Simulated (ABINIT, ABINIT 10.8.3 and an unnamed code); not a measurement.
# CsCaF3 (Pm-3m): one GW calculation in two programs

Aim: repeat a many-body step on CsCaF3 (Pm-3m) in a second program.

Program: ABINIT 10.8.3 and the unnamed code. Level of theory: LDA and many-body steps on it, plane waves. Results are calculated unless marked as measured.

**1. The starting structure**

Symmetry: Pm-3m, No. 221, cubic system. Conventional cell: a = 4.521 Å, b = 4.521 Å, c = 4.521 Å, α = 90.00°, β = 90.00°, γ = 90.00°. Nearest to Cs lie 12 F at 3.20 Å. Ca has 6 F at 2.26 Å nearest. F has 2 Ca at 2.26 Å and 4 Cs at 3.20 Å nearest. Farther neighbours and most contacts between anions are not listed.

The cell and positions are those that the Materials Project relaxed with its own functionals (PBE, PBE+U or r2SCAN), kept fixed. Spin-orbit coupling is left out unless a step names it.

**2. Empty states on the mesh, 2×2×2 mesh, 186 bands**

This step: ABINIT 10.8.3; DFT, LDA, plane waves, norm-conserving pseudopotentials.

The sums over transitions need many empty states on a uniform mesh; this step solves for them.

run.abi

```
acell 3*1.0 Angstrom
rprim 
  4.520531030000 0.000000000000 0.000000000000
  0.000000000000 4.520531030000 0.000000000000
  0.000000000000 0.000000000000 4.520531030000
ntypat 3
znucl 55 20 9
natom 5
typat 1 2 3 3 3
xred 
  0.000000000000 0.000000000000 0.000000000000
  0.500000000000 0.500000000000 0.500000000000
  0.000000000000 0.500000000000 0.500000000000
  0.500000000000 0.000000000000 0.500000000000
  0.500000000000 0.500000000000 0.000000000000
pp_dirpath "pseudos"
pseudos "Cs.upf, Ca.upf, F.upf"
ecut 36
ngkpt 2 2 2
nshiftk 1
shiftk 0 0 0
kptopt 1
chksymbreak 0
iscf -2
irdden 1
istwfk *1
nband 186
nbdbuf 16
tolwfr 1e-09
nstep 60
prtvol 0
indata_prefix "in"
outdata_prefix "out"
tmpdata_prefix "tmp"
```

Launch:

```bash
OMP_NUM_THREADS=1 mpirun -n 4 abinit run.abi > log
```

Numbers of over 12 decimals in the logs are rounded to 6 here.

The program printed:

```text
.Version 10.8.3 of ABINIT. v10.8.2 released Aug 2026.

 Symmetries : space group Pm -3 m (#221); Bravais cP (primitive cubic)
[... echo of the input left out ...]
== DATASET  1 ==================================================================
-   mpi_nproc: 4, omp_nthreads: 1 (-1 if OMP is not activated)

--- !DatasetInfo
iteration_state: {dtset: 1, }
dimensions: {natom: 5, nkpt: 4, mband: 186, nsppol: 1, nspinor: 1, nspden: 1, mpw: 6488, }
cutoff_energies: {ecut:  36.0, pawecutdg:  -1.0, }
[...]
2.72745    2.72825    2.72825    2.72825    2.73896    2.73896    2.73896    2.77099
   2.77099    2.77099    2.79465    2.79465    2.79466    2.82647    2.82686    2.86392
   2.86508    2.86565
 prteigrs : prtvol=0 or 1, do not print more k-points.

== END DATASET(S) ==============================================================
================================================================================

 -outvars: echo values of variables after computation  --------
            nband         186
             nkpt           4
          spgroup         221
 [... the other variables as echoed above ...]

 Calculation completed.
```

It took 57 s on 4 MPI ranks of Arm Neoverse V1, shared host; peak memory 0.43 GiB.

This step gave:

* gap: 6.840 eV
* k of the valence top: 0.5, 0.5, 0.5
* k of the conduction bottom: 0, 0, 0
* least direct gap: 6.864 eV
* k points computed: 4
* lowest point of the top converged band, above the valence top: 74.0585 eV

On this mesh the gap is 6.840 eV.

The density comes from a self-consistent run that is not shown.

**3. Screening, 2×2×2 mesh, 81 bands, screening to 114.3 eV**

The RPA dielectric matrix is built and inverted for each q.

This step: RPA screening on LDA, plane waves, norm-conserving pseudopotentials.

run.abi: that of step 2 with these lines changed.

```diff
@@ -23,10 +23,11 @@
 chksymbreak 0
-iscf -2
-irdden 1
 istwfk *1
-nband 186
-nbdbuf 16
-tolwfr 1e-09
-nstep 60
-prtvol 0
+occopt 1
+irdwfk 1
+optdriver 3
+nband 81
+ecuteps 4.2
+inclvkb 2
+awtr 1
+symchi 1
 indata_prefix "in"
```

The program printed:

```text
.Version 10.8.3 of ABINIT. v10.8.2 released Aug 2026.

 Symmetries : space group Pm -3 m (#221); Bravais cP (primitive cubic)
[... echo of the input left out ...]
== DATASET  1 ==================================================================
-   mpi_nproc: 4, omp_nthreads: 1 (-1 if OMP is not activated)

--- !DatasetInfo
iteration_state: {dtset: 1, }
dimensions: {natom: 5, nkpt: 4, mband: 81, nsppol: 1, nspinor: 1, nspden: 1, mpw: 6488, }
cutoff_energies: {ecut:  36.0, pawecutdg:  -1.0, }
electrons: {nelect:   4.00000000E+01, charge:   0.00000000E+00, occopt:   1.00000000E+00, tsmear:   1.00000000E-02, }

 SCREENING: Calculation of the susceptibility and dielectric matrices

 Based on a program developped by R.W. Godby, V. Olevano, G. Onida, and L. Reining.
 Incorporated in ABINIT by V. Olevano, G.-M. Rignanese, and M. Torrent.
.Using double precision arithmetic ; gwpc =  8

[... cell and pseudopotentials left out ...]
--------------------------------------------------------------------------------

 ==== K-mesh for the wavefunctions ====
 Number of points in the irreducible wedge :     4
[... list of points left out ...]
 Together with 48 symmetry operations and time-reversal symmetry
 yields     8 points in the full Brillouin Zone.

 ==== Q-mesh for the screening function ====
 Number of points in the irreducible wedge :     4
[... list of points left out ...]
 Together with 48 symmetry operations and time-reversal symmetry
 yields     8 points in the full Brillouin Zone.

 setmesh: FFT mesh size selected  =    32x   32x   32
          total number of points  =        32768

 vcoul_init : cutoff-mode = AUXILIARY_FUNCTION
 q-points for optical limit:   1
     1)      0.000010    0.000020    0.000030

- screening: taking advantage of time-reversal symmetry
- Maximum band index for partially occupied states nbvw = 20
- Remaining bands to be divided among processors   nbcw = 61
- Number of bands treated by each node ~15

 Number of electrons calculated from density =   40.0000; Expected =   40.0000
 average of density, n =  0.064165
 r_s =    1.5495
 omega_plasma =   24.4345 [eV]

 calculating chi0 at frequencies [eV] :
  1    0.000000E+00    0.000000E+00
  2    0.000000E+00    2.443448E+01

--------------------------------------------------------------------------------
  q-point number  1        q = ( 0.000000, 0.000000, 0.000000) [r.l.u.]
--------------------------------------------------------------------------------
[... chi0 elements left out ...]
 For q-point:  0.000010 0.000020 0.000030
  dielectric constant =   2.3854
  dielectric constant without local fields =   2.6395

  Average fulfillment of the sum rule on Im[epsilon] for q-point    1 :     41.24  [%]
[... wings left out ...]
  q-point number  2        q = ( 0.500000, 0.000000, 0.000000) [r.l.u.]
--------------------------------------------------------------------------------
[... chi0 elements left out ...]
  Average fulfillment of the sum rule on Im[epsilon] for q-point    2 :     49.79  [%]

 [... 2 further q-points ...]
```

Run time: 13 s. Hardware: 4 MPI ranks; peak memory 0.92 GiB; 50 s of CPU time.

Numbers from this step:

```
ε∞ with local fields, on this mesh, along the program's q direction : 2.385
the same without local fields                                       : 2.639
plasma frequency                                                    : 24.43 eV
plane waves in the screening matrix                                 : 251
```

Local fields lower ε∞ by 10 %. On a Γ-centred mesh this coarse the value itself is usually too large, while a short band sum pulls it down.

**4. ABINIT, norm-conserving, Godby-Needs plasmon pole**

The self-energy is evaluated for the states that the input lists, and the levels follow from it, in one-shot runs by the linearised quasiparticle equation.

This step: G0W0 on LDA, plane waves, norm-conserving pseudopotentials.

run.abi: that of step 3 with these lines changed.

```diff
@@ -26,8 +26,17 @@
 irdwfk 1
-optdriver 3
+optdriver 4
 nband 81
+gwcalctyp 0
+ecutsigx 36
+symsigma 1
+nkptgw 2
+kptgw 
+  0.5000000000 0.5000000000 0.5000000000
+  0.0000000000 0.0000000000 0.0000000000
+bdgw 
+  18 23
+  18 23
 ecuteps 4.2
-inclvkb 2
-awtr 1
-symchi 1
+irdscr 1
+ppmodel 1
 indata_prefix "in"
```

The program printed:

```text
.Version 10.8.3 of ABINIT. v10.8.2 released Aug 2026.

 Symmetries : space group Pm -3 m (#221); Bravais cP (primitive cubic)
[... echo of the input left out ...]
== DATASET  1 ==================================================================
-   mpi_nproc: 4, omp_nthreads: 1 (-1 if OMP is not activated)

--- !DatasetInfo
iteration_state: {dtset: 1, }
dimensions: {natom: 5, nkpt: 4, mband: 81, nsppol: 1, nspinor: 1, nspden: 1, mpw: 6488, }
cutoff_energies: {ecut:  36.0, pawecutdg:  -1.0, }
electrons: {nelect:   4.00000000E+01, charge:   0.00000000E+00, occopt:   1.00000000E+00, tsmear:   1.00000000E-02, }

 SIGMA: Calculation of the GW corrections

 Based on a program developped by R.W. Godby, V. Olevano, G. Onida, and L. Reining.
 Incorporated in ABINIT by V. Olevano, G.-M. Rignanese, and M. Torrent.
.Using double precision arithmetic ; gwpc =  8

[... cell and pseudopotentials left out ...]
--------------------------------------------------------------------------------

 ==== K-mesh for the wavefunctions ====
 Number of points in the irreducible wedge :     4
[... list of points left out ...]
 Together with 48 symmetry operations and time-reversal symmetry
 yields     8 points in the full Brillouin Zone.

 ==== Q-mesh for screening function ====
 Number of points in the irreducible wedge :     4
[... list of points left out ...]
 Together with 48 symmetry operations and time-reversal symmetry
 yields     8 points in the full Brillouin Zone.

 vcoul_init : cutoff-mode = AUXILIARY_FUNCTION
 q-points for optical limit:   1
     1)      0.000010    0.000020    0.000030
 setmesh: FFT mesh size selected  =    48x   48x   48
          total number of points  =       110592

 Number of electrons calculated from density =   40.0000; Expected =   40.0000
 average of density, n =  0.064165
 r_s =    1.5495
 omega_plasma =   24.4345 [eV]

 === KS Band Gaps ===
  >>>> For spin  1
   Minimum direct gap =   6.8644 [eV], located at k-point      :   0.0000  0.0000  0.0000
   Fundamental gap    =   6.8403 [eV], Top of valence bands at :   0.5000  0.5000  0.5000
                                       Bottom of conduction at :   0.0000  0.0000  0.0000
 SIGMA fundamental parameters:
 PLASMON POLE MODEL  1
 number of plane-waves for SigmaX                 6451
 number of plane-waves for SigmaC and W            251
 number of plane-waves for wavefunctions          6451
 number of bands                                    81
 number of independent spin polarizations            1
 number of spinorial components                      1
 number of k-points in IBZ                           4
 number of q-points in IBZ                           4
 number of symmetry operations                      48
 number of k-points in BZ                            8
 number of q-points in BZ                            8
 number of frequencies for dSigma/dE                 9
 frequency step for dSigma/dE [eV]                0.25
 number of omega for Sigma on real axis              0
 max omega for Sigma on real axis  [eV]           0.00
 zcut for avoiding poles [eV]                     0.10

 EPSILON^-1 parameters (SCR file):
 dimension of the eps^-1 matrix on file            251
 dimension of the eps^-1 matrix used               251
 number of plane-waves for wavefunctions          6451
 number of bands                                    81
 number of q-points in IBZ                           4
 number of frequencies                               2
 number of real frequencies                          1
 number of imag frequencies                          1

 matrix elements of self-energy operator (all in [eV])

 Perturbative Calculation

--- !SelfEnergy_ee
iteration_state: {dtset: 1, }
kpoint     : [   0.500,    0.500,    0.500, ]
spin       : 1
KS_gap     :    8.824
QP_gap     :   12.475
Delta_QP_KS:    3.651
data: !SigmaeeData |
     Band     E0 <VxcDFT>   SigX SigC(E0)      Z dSigC/dE  Sig(E)    E-E0       E
       18   0.152 -21.956 -29.477   5.424   0.794  -0.259 -23.621  -1.665  -1.513
       19   0.152 -21.956 -29.477   5.424   0.794  -0.259 -23.621  -1.665  -1.513
       20   0.152 -21.956 -29.477   5.424   0.794  -0.259 -23.621  -1.665  -1.513
       21   8.976  -9.539  -4.486  -2.796   0.879  -0.137  -7.553   1.986  10.962
       22   8.976  -9.539  -4.486  -2.796   0.879  -0.137  -7.553   1.986  10.962
       23   8.976  -9.539  -4.486  -2.796   0.879  -0.137  -7.553   1.986  10.962

--- !SelfEnergy_ee
iteration_state: {dtset: 1, }
kpoint     : [   0.000,    0.000,    0.000, ]
spin       : 1
KS_gap     :    6.864
QP_gap     :   10.389
Delta_QP_KS:    3.524
data: !SigmaeeData |
     Band     E0 <VxcDFT>   SigX SigC(E0)      Z dSigC/dE  Sig(E)    E-E0       E
[...]
21   6.993  -9.484  -4.516  -2.852   0.883  -0.132  -7.615   1.870   8.862
       22   8.181  -8.906  -3.995  -2.751   0.883  -0.133  -6.999   1.907  10.088
       23   8.181  -8.906  -3.995  -2.751   0.883  -0.133  -6.999   1.907  10.088

== END DATASET(S) ==============================================================
================================================================================

 -outvars: echo values of variables after computation  --------
           etotal      0.0000000000E+00
            nband          81
             nkpt           4
          spgroup         221
 [... the other variables as echoed above ...]

 Calculation completed.
```

Elapsed: 7.5 s, on 4 MPI ranks; peak memory 0.78 GiB.

This step gave:

```yaml
g0w0_gap_on_the_points_computed: 10.38 eV
starting_gap_on_the_mesh: 6.840 eV
k_of_the_valence_top: 0.5, 0.5, 0.5
k_of_the_conduction_bottom: 0, 0, 0
z_at_the_valence_top: 0.794
z_at_the_conduction_bottom: 0.883
least_direct_g0w0_gap_on_the_computed_points: 10.39 eV
```

The gap on the mesh goes from 6.84 eV to 10.38 eV, a correction of +3.53 eV.

**5. Screening, 2×2×2 mesh, 81 bands, screening to 114.3 eV**

This step: RPA screening on LDA, plane waves, norm-conserving pseudopotentials.

run.abi: that of step 4 with these lines changed.

```diff
@@ -26,17 +26,14 @@
 irdwfk 1
-optdriver 4
+optdriver 3
 nband 81
-gwcalctyp 0
-ecutsigx 36
-symsigma 1
-nkptgw 2
-kptgw 
-  0.5000000000 0.5000000000 0.5000000000
-  0.0000000000 0.0000000000 0.0000000000
-bdgw 
-  18 23
-  18 23
 ecuteps 4.2
-irdscr 1
-ppmodel 1
+inclvkb 2
+awtr 1
+symchi 1
+gwcalctyp 2
+nfreqre 16
+freqremax 40 eV
+nfreqim 8
+spmeth 1
+nomegasf 120
 indata_prefix "in"
```

The program printed:

```text
.Version 10.8.3 of ABINIT. v10.8.2 released Aug 2026.

 Symmetries : space group Pm -3 m (#221); Bravais cP (primitive cubic)
[... echo of the input left out ...]
== DATASET  1 ==================================================================
-   mpi_nproc: 4, omp_nthreads: 1 (-1 if OMP is not activated)

--- !DatasetInfo
iteration_state: {dtset: 1, }
dimensions: {natom: 5, nkpt: 4, mband: 81, nsppol: 1, nspinor: 1, nspden: 1, mpw: 6488, }
cutoff_energies: {ecut:  36.0, pawecutdg:  -1.0, }
electrons: {nelect:   4.00000000E+01, charge:   0.00000000E+00, occopt:   1.00000000E+00, tsmear:   1.00000000E-02, }

 SCREENING: Calculation of the susceptibility and dielectric matrices

 Based on a program developped by R.W. Godby, V. Olevano, G. Onida, and L. Reining.
 Incorporated in ABINIT by V. Olevano, G.-M. Rignanese, and M. Torrent.
.Using double precision arithmetic ; gwpc =  8

[... cell and pseudopotentials left out ...]
--------------------------------------------------------------------------------

 ==== K-mesh for the wavefunctions ====
 Number of points in the irreducible wedge :     4
[... list of points left out ...]
 Together with 48 symmetry operations and time-reversal symmetry
 yields     8 points in the full Brillouin Zone.

 ==== Q-mesh for the screening function ====
 Number of points in the irreducible wedge :     4
[... list of points left out ...]
 Together with 48 symmetry operations and time-reversal symmetry
 yields     8 points in the full Brillouin Zone.

 setmesh: FFT mesh size selected  =    32x   32x   32
          total number of points  =        32768

 vcoul_init : cutoff-mode = AUXILIARY_FUNCTION
 q-points for optical limit:   1
     1)      0.000010    0.000020    0.000030

- screening: taking advantage of time-reversal symmetry
- Maximum band index for partially occupied states nbvw = 20
- Remaining bands to be divided among processors   nbcw = 61
- Number of bands treated by each node ~15

 Number of electrons calculated from density =   40.0000; Expected =   40.0000
 average of density, n =  0.064165
 r_s =    1.5495
 omega_plasma =   24.4345 [eV]

 calculating chi0 at frequencies [eV] :
  1    0.000000E+00    0.000000E+00
  2    2.666667E+00    0.000000E+00
  3    5.333333E+00    0.000000E+00
[...]
23    0.000000E+00    6.223037E+01
 24    0.000000E+00    8.762104E+01

--------------------------------------------------------------------------------
  q-point number  1        q = ( 0.000000, 0.000000, 0.000000) [r.l.u.]
--------------------------------------------------------------------------------
[... chi0 elements left out ...]
  [... further frequencies ...]

 No. of calculated frequencies >  15, stop printing
 For q-point:  0.000010 0.000020 0.000030
  dielectric constant =   2.4014
  dielectric constant without local fields =   2.6558

  Average fulfillment of the sum rule on Im[epsilon] for q-point    1 :     41.24  [%]
[... wings left out ...]
  q-point number  2        q = ( 0.500000, 0.000000, 0.000000) [r.l.u.]
--------------------------------------------------------------------------------
[... chi0 elements left out ...]
  [... further frequencies ...]

 No. of calculated frequencies >  15, stop printing
  Average fulfillment of the sum rule on Im[epsilon] for q-point    2 :     49.79  [%]

 [... 2 further q-points ...]
```

Wall time 16 s (4 MPI ranks); peak memory 1.3 GiB; 62 s of CPU time.

This step gave:

* ε∞ with local fields, on this mesh, along the program's q direction: 2.401
* the same without local fields: 2.656
* plasma frequency: 24.43 eV
* plane waves in the screening matrix: 251

(Continued in part 2 of 2.)

[Paths, hosts, dates, memory and timing lines, banners, echoed tables and standing remarks are left out of the program output.]

[Logs are printed without paths, hosts, clocks, repeated set-up lines and the standing remarks that a program may print on its own settings, such as how far it seeks lower states.]

[Runs of the session that timed out or met a known fault of the program may be left out.]

[Hosts, paths, dates, database ids (printed as entryN), source tags and the programs' standing remarks are cut or masked in the printed files.]

[G0W0 gaps are taken among the corrected bands and points alone; a level outside them can change the order at an edge.]

[Where the unnamed code stands beside ABINIT at settings called matched, ABINIT's density can come from a denser mesh and the files from another edition; pairs whose starting gaps differed by over 0.03 eV were left out, so agreement reads better than it is.]
